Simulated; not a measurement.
# AuCu3: unfolded bands, part 2 of 2

Wanted: the spectral function A(k,E) of AuCu3 along the parent's path.

DFT, LDA, plane-wave PAW, default files, scalar-relativistic (the session's first sound run).

So far: The starting structure; Effective bands.

## Step 2: Effective bands (continued)

Window up to 10.7 eV. Shell moments, by row:

```
element  shell  occupied states an atom  centre of occupied part (eV)  rms width of occupied part (eV)  centre up to the window's top (eV)  rms width up to the window's top (eV)
     Au     6s                    1.162                        -5.607                            2.436                              -1.725                                  5.391
     Au    6p*                   0.1926                        -2.789                            1.921                               5.989                                  3.904
     Au     5d                     9.69                        -4.752                            1.481                              -4.531                                  1.992
     Cu     4s                    1.008                        -4.949                            2.623                              -0.309                                   5.54
     Cu    4p*                   0.1742                        -2.612                            1.822                               6.072                                  3.802
     Cu     3d                    9.793                        -2.788                            1.099                              -2.688                                  1.336
```

The spectra weight each projected shell by its atomic cross section (Dirac–Hartree–Slater) and angular factor, for linear light with the analyser at 10° from the polarisation. Broadening, on top of any smearing of the DOS itself: a Gaussian of 0.1 eV and a Lorentzian of 0.1 eV plus 0 times the binding energy (full widths), Fermi edge at 300 K. Curves are cut 10 eV under the photon energy, above any shell that the free atom's threshold puts out of reach, or at the lower edge of the window: 11.2 eV at 21.2 eV, 11.3 eV at 150 eV, 11.3 eV at 1486.7 eV and 11.3 eV at 5414.7 eV. A star in tables and legends marks shells that hold the states left over by the projection (1.5 % of the filled ones), a stand-in for orbitals that the files don't project on. Dipole terms alone, which is rough above 3 keV; no background, satellites or final-state effects.

How the area divides among the shells (%):

| shell | 21.2 eV | 150 eV | 1486.7 eV | 5414.7 eV |
| --- | --- | --- | --- | --- |
| Au 6s | 0.3 | 0.1 | 0.9 | 3.1 |
| Au 5d | 57.5 | 3.0 | 52.3 | 84.0 |
| Cu 4s | 0.5 | 0.4 | 2.4 | 5.2 |
| Cu 3d | 41.3 | 96.5 | 44.2 | 7.5 |

Cross sections used, in Mb an electron:

```
shell  21.2 eV  150 eV  1486.7 eV  5414.7 eV
Au 6s    0.081  0.0060     2.8e-4     3.0e-5
Au 5d      3.0   0.027     0.0024     1.2e-4
Cu 4s    0.027   0.011     2.8e-4     1.9e-5
Cu 3d     0.80    0.44     8.0e-4     5.5e-6
```

States with weight above 0.08 nearest the zero at Γ of the zone, within the window kept, -9.0 to 1.0 eV (levels that the program groups as degenerate share a row):

| E (eV) | weight, total |
| --- | --- |
| -6.47 | 0.14 |
| -5.65 | 0.42 |
| -3.19 | 2.33 |
| -2.31 | 1.69 |
| -1.66 | 0.10 |
| -1.41 | 0.28 |

States with weight above 0.08 nearest the zero at X of the zone, within the window kept, -9.0 to 1.0 eV (levels that the program groups as degenerate share a row):

```csv
E (eV),"weight, total"
-6.47,0.62
-5.65,0.86
-4.65,0.33
-3.19,0.22
-2.31,0.10
-1.71,0.33
-1.66,0.63
-1.57,1.00
-1.41,0.91
```

States with weight above 0.08 nearest the zero at U of the zone, within the window kept, -9.0 to 1.0 eV (levels that the program groups as degenerate share a row):

| E (eV) | weight, total |
| --- | --- |
| -5.40 | 0.60 |
| -5.31 | 0.14 |
| -4.37 | 0.44 |
| -3.29 | 0.39 |
| -2.94 | 0.09 |
| -2.85 | 0.77 |
| -2.15 | 0.76 |
| -1.98 | 0.08 |
| -1.74 | 0.86 |
| 0.27 | 0.08 |

States with weight above 0.08 nearest the zero at K of the zone, within the window kept, -9.0 to 1.0 eV (levels that the program groups as degenerate share a row):

| E (eV) | weight, total |
| --- | --- |
| -5.40 | 0.60 |
| -5.31 | 0.14 |
| -4.37 | 0.44 |
| -3.29 | 0.39 |
| -2.94 | 0.09 |
| -2.85 | 0.77 |
| -2.15 | 0.76 |
| -1.98 | 0.08 |
| -1.74 | 0.86 |
| 0.27 | 0.08 |

At this lattice the functional leaves a pressure of -9.3 GPa, which narrows the bands against the functional's own equilibrium. At the Fermi level the DOS is 1.03 states/eV a cell.

## Step 3: With spin–orbit coupling

This step: DFT, LDA, plane-wave PAW, default files, with spin-orbit coupling.

Spin–orbit coupling splits and shifts levels of heavy atoms, so the bands are solved again with spinors.

The input, input.yaml:

```yaml
crystal:
  lattice:
    - [3.74, 0.0, 0.0]
    - [0.0, 3.74, 0.0]
    - [0.0, 0.0, 3.74]
  atoms:
    - { symbol: Au, position: [0.0, 0.0, 0.0] }
    - { symbol: Cu, position: [0.5, 0.5, 0.0] }
    - { symbol: Cu, position: [0.5, 0.0, 0.5] }
    - { symbol: Cu, position: [0.0, 0.5, 0.5] }
kpoints:
  mp_grid: { grid: [10, 10, 10] }
scf:
  occupations: { method: fermi_dirac, width: 0.05 }
  n_extra_bands: 20
hamiltonian:
  xc: lda
  pseudopotentials: { kind: paw_fr }
output:
  forces: true
  stress: true
  eigenstates:
    kpoints:
      - [0.0, 0.0, 0.0]
      - [0.0, 0.08333333, 0.0]
      - [0.0, 0.16666667, 0.0]
      - [0.0, 0.25, 0.0]
      - [0.0, 0.33333333, 0.0]
      - [0.0, 0.41666667, 0.0]
      # [... 44 more points ...]
      - [0.16666667, 0.0, 0.0]
      - [0.08333333, 0.0, 0.0]
    e_range: [-9.0, 4.0]
    unfold: { supercell_matrix: [[-1, 1, 1], [1, -1, 1], [1, 1, -1]] }
magnetization:
  noncollinear: true
  spin_orbit: true
```

Launch:

```bash
$ dft run input.yaml --threads 4 --pin off --max-ram 8192MiB --backend cpu --events-out ev --progress --plain --runs-dir out
```

Numbers of over 12 decimals in the logs are rounded to 6 here.

Log:

```text
[...]
non-collinear run that drives no moment, with spin-orbit: no starting moment large enough to seed its density (crystal.atoms[].spin), no starting occupations that ask for one, no magnetisation constraint and no magnetic field, so the semilocal B_xc is pinned to zero
Crystal: 4 atoms, lattice volume = 52.314 Å³
Basis set: ecut = 420 eV, 1021 PW (Γ)
Bands: 96, of which v1, the nominal top of the filled ones, is band 76 counted from 1 (75 counted from 0)
Symmetry: 48 space group operations + 48 with time reversal
[...]
k-points: 56 of 1000
Projection manifold: j_resolved (fully-relativistic pseudo-atomic orbitals)
[...]
SCF iter   1: F=—  HF=-32575.587865 eV  |F-HF|=—  |Δ(HF+E_count)|=         —  Δρ=1.98e-1  dr2=3.37e1  dr2_m=0.00e0 (ungated)  ethr=3.10e-3  |M|=0.00e0 ∫|m|=0.00e0 μB  |m|>n=0.0e0 m-floor=0.0e0 τ_xc=0.0e0  β_m=0.30  ⟨swp⟩=5.9  Hψ=11767  notcnv=0  defer=234
[...]
spin=Noncollinear: Kerker preconditioning applied to the charge; magnetization (m_x, m_y, m_z) channels mix plain (no charge-response kernel on spin).
SCF iter   2: F=—  HF=-32570.978106 eV  |F-HF|=—  |Δ(HF+E_count)|=    4.61e0  Δρ=1.02e-1  dr2=8.11e0  dr2_m=0.00e0 (ungated)  ethr=3.10e-3  |M|=0.00e0 ∫|m|=0.00e0 μB  |m|>n=0.0e0 m-floor=0.0e0 τ_xc=0.0e0  β_m=0.44  ⟨swp⟩=2.3  Hψ=5344  notcnv=0  defer=634
[...]
SCF iter  11: F=-32569.318318 eV  HF=-32569.318318 eV  |F-HF|=3.47e-9  |Δ(HF+E_count)|=   5.85e-8  Δρ=9.28e-6  dr2=2.42e-8  dr2_m=0.00e0 (ungated)  ethr=1.32e-10  |M|=0.00e0 ∫|m|=0.00e0 μB  |m|>n=0.0e0 m-floor=0.0e0 τ_xc=0.0e0  ⟨swp⟩=9.9  Hψ=11831  notcnv=0
SCF 1 converged in 11 iterations: F = -32569.318318 eV  dr2 = 2.42e-8
[...]
NSCF: frozen V_eff on 52 k-points
SCF converged after 11 iterations
Magnetization: |M| = 0.0000 μB,  M = (+0.0000, +0.0000, +0.0000) μB
Absolute magnetization: 0.0000 μB (∫|m|)
  site 0: m = (+0.0000, +0.0000, +0.0000) μB, |m| = 0.0000 μB  (R = 1.09 Å)
  site 1: m = (+0.0000, +0.0000, +0.0000) μB, |m| = 0.0000 μB  (R = 1.09 Å)
  site 2: m = (+0.0000, +0.0000, +0.0000) μB, |m| = 0.0000 μB  (R = 1.09 Å)
  site 3: m = (+0.0000, +0.0000, +0.0000) μB, |m| = 0.0000 μB  (R = 1.09 Å)
Free energy (F): -32569.318318 eV
[...]
Internal energy: -32569.307211 eV  (E = F + TS)
E sigma→0 (E₀):  -32569.312765 eV
Entropy (-TS):   -0.011107 eV (-2.777 meV/atom)
Fermi energy:    17.796551 eV
[...]
--- Stress (GPa, compression-positive) ---
       -9.775543      -0.000000       0.000000
        0.000000      -9.775543       0.000000
        0.000000       0.000000      -9.775543
  P = ⅓ Tr σ = -9.7755 GPa (-97.755 kbar)
--- Band table (eV; the first three rows and the last of 56) ---
  k-point 0: bands = [... 72 lower, 16.6651, 16.6651, 18.5019, 18.5019, 19.1630, 19.1630, 19.1630, 19.1630, ... 16 higher]
  k-point 1: bands = [... 72 lower, 16.5551, 16.5551, 18.2063, 18.2063, 19.1825, 19.1825, 19.5421, 19.5421, ... 16 higher]
  k-point 2: bands = [... 72 lower, 16.4824, 16.4824, 16.9666, 16.9666, 20.0021, 20.0021, 20.4205, 20.4205, ... 16 higher]
  k-point 55: bands = [... 72 lower, 16.3419, 16.3419, 16.6816, 16.6816, 16.9301, 16.9301, 16.9301, 16.9301, ... 16 higher]
```

Elapsed: 31 s, on 4 threads of Intel Xeon Platinum 8259CL at 2.50GHz (Skylake/Cascade Lake), shared host; peak memory 0.96 GiB.

Numbers from this step:

```yaml
free_energy: -32569.3183 eV
energy_at_zero_smearing: -32569.3128 eV
smearing_term_ts: 0.01111 eV
fermi_energy: 17.80 eV
pressure: -9.776 GPa
```

A(k,E), total over k along the path and E. Zero: Fermi level.

Values in eV⁻¹, 12 rows by 16 columns, each cell a mean:
```
0.0 0.0 0.0 0.9 0.1 0.1 0.4 0.1 0.1 0.1 0.2 0.1 0.5 0.0 0.0 0.5
0.1 0.0 0.2 0.4 0.2 0.3 0.5 0.2 0.1 0.1 0.1 0.2 0.7 0.1 0.1 0.1
0.3 0.2 0.5 1.1 0.3 0.2 1.1 0.1 0.2 0.2 0.1 0.9 0.6 0.2 0.4 0.8
1.4 1.8 5.1 5.3 3.7 2.2 0.9 1.9 1.3 1.3 2.1 4.6 2.7 2.4 2.7 4.8
4.0 5.1 2.7 0.6 2.4 2.5 3.5 4.3 4.1 4.2 3.8 1.9 2.6 2.4 2.4 1.2
4.3 2.5 1.1 0.6 1.1 2.7 2.9 3.2 4.3 4.2 3.6 2.8 2.7 2.6 2.1 0.6
0.2 0.4 0.5 0.4 0.9 1.5 1.2 0.3 0.2 0.3 0.5 0.8 0.9 1.5 1.2 0.5
0.4 0.8 1.2 1.1 1.3 1.3 1.4 0.8 0.4 0.4 0.6 0.6 1.0 1.2 1.3 1.2
0.6 0.6 1.2 1.4 1.0 0.7 0.8 0.6 0.6 0.5 0.6 0.7 0.9 1.2 0.9 1.3
0.5 0.8 1.4 1.3 1.0 0.6 1.1 0.6 0.5 0.5 0.8 1.4 1.0 0.4 0.8 1.2
0.0 0.6 0.1 0.1 0.1 0.1 0.1 0.7 0.0 0.1 1.0 0.1 0.1 0.1 0.1 0.1
0.0 0.9 0.1 0.0 0.0 0.0 0.0 1.0 0.0 0.1 0.7 0.0 0.0 0.0 0.0 0.0
```
Columns: k along the path (Å⁻¹) from 0 to 7.54 (not evenly spaced); rows upwards: E (eV) from -8.7 to 1.20.

Peaks of A(k,E) at the labelled points: for each region the eleven nearest the zero at most, each over 6 % of that point's highest, and the highest may be left out; weight and spread sum the levels within three half widths or 0.3 eV, so near peaks share levels. Peaks of the spectral function, the first 40 of 59 rows:

```
point  weight on  E (eV)  A (1/eV)  weight near the peak  rms spread of levels (eV)
    Γ      total   -6.72     1.383                 0.425                          0
    Γ      total   -5.66     1.656                 0.488                          0
    Γ      total   -5.34     0.863                 0.215                          0
    Γ      total   -3.28     10.26                 4.608                      0.119
    Γ      total   -3.04     6.732                 4.608                      0.119
    Γ      total   -2.24     10.91                 3.373                          0
    Γ      total   -1.74     1.654                 0.434                      0.074
    Γ      total    -1.3     1.091                 0.491                      0.156
    X      total   -5.66     3.948                 1.171                          0
    X      total   -5.34     2.276                 0.595                          0
    X      total   -4.64     2.217                 0.663                          0
    X      total   -3.28     1.231                 0.464                       0.11
    X      total   -3.04     0.667                 0.464                       0.11
    X      total   -2.24     1.117                 0.209                          0
    X      total    -1.7     8.397                 3.855                      0.077
    X      total    -1.6     8.607                 5.115                      0.162
    X      total   -1.32     5.584                 3.836                      0.174
    X      total     0.7     2.236                 0.662                          0
    U      total    -6.4     2.323                 1.114                      0.112
    U      total   -6.18     1.938                 1.114                      0.112
    U      total   -5.42     1.854                 0.841                      0.101
    U      total   -5.22     1.885                 1.455                      0.196
    U      total   -4.98     2.297                 1.012                      0.127
    U      total   -4.36     2.988                 0.896                          0
    U      total    -3.3     2.728                 0.972                      0.119
    U      total   -2.84     4.786                 1.763                      0.067
    U      total   -2.12     5.809                 1.902                      0.054
    U      total   -1.68      6.05                  2.02                      0.073
    U      total    0.32     0.582                 0.201                      0.098
    K      total    -6.4     2.323                 1.114                      0.112
    K      total   -6.18     1.938                 1.114                      0.112
    K      total   -5.42     1.854                 0.841                      0.101
    K      total   -5.22     1.885                 1.455                      0.196
    K      total   -4.98     2.297                 1.012                      0.127
    K      total   -4.36     2.988                 0.896                          0
    K      total    -3.3     2.728                 0.972                      0.119
    K      total   -2.84     4.786                 1.763                      0.067
    K      total   -2.12     5.809                 1.902                      0.054
    K      total   -1.68      6.05                  2.02                      0.073
    K      total    0.32     0.582                 0.201                      0.098
```

At -9.8 GPa the cell is away from the equilibrium volume of this level: left free, it would shrink.

## Step 4: Outcome

```yaml
least_gap_of_the_main_run_on_its_meshes_and_path: under 0.05 eV or none
weight_of_the_stored_levels_near_the_edges_6_ev_each_way_at_most_held_by_levels_of_under_half_a_state: 42 %, in 11.3 levels a point
strongest_listed_peak_within_13_ev_of_the_zero_at_1486p7_ev: 5.3 eV binding, mostly Au 5d
strongest_listed_peak_within_13_ev_of_the_zero_at_21p2_ev: 5.3 eV binding, mostly Au 5d
au_5d_centre_of_the_filled_part: -4.75 eV (9.7 states an atom)
```

In words: In AuCu3, 33 % of the unfolded weight of the stored levels near the edges (6 eV each way at most) lies in levels of weight 0.8 or more, which follow one band of the small cell, and 42 % in levels under 0.5; close or degenerate levels can share a band's weight without a visible splitting, and the cell has no clear gap on its mesh. At 21.2 eV the valence spectrum has its highest listed peaks within 10.8 eV at 1.7 eV (Cu 3d), 2.2 eV (Cu 3d), 3.1 eV (Cu 3d), 5.3 eV (Au 5d) and 6.1 eV (Au 5d). At 1486.7 eV the valence spectrum has its highest listed peaks within 10.9 eV at 1.7 eV (Cu 3d), 2.2 eV (Cu 3d), 3.0 eV (Cu 3d), 5.3 eV (Au 5d) and 6.1 eV (Au 5d). The shell named is the one with most of the intensity, cross sections included, not always the one with most states there. Semilocal functionals put filled localised shells such as Au 5d too near the top of the filled states. The small cell is a construct: the lattice that results if the sites told apart by the superstructure are taken as alike. No such crystal need exist. Point labels of the unfolded spectra are those of the small cell's ideal zone; band tables of other cells use their own zones, and a strained cell shifts the points a little. In an ordered cell, fractional weights come from the new period, which folds the small cell's bands onto each other and mixes them.

[Logs are printed without paths, hosts, clocks, repeated set-up lines and the standing remarks that a program may print on its own settings, such as how far it seeks lower states.]

[Hosts, paths, dates, database ids (printed as entryN), source tags and the programs' standing remarks are cut or masked in the printed files.]

[Maps of the electrostatic potential energy from the program leave out the sawtooth potential of an applied field or a dipole correction, so their vacuum need not be flat; work functions include it.]
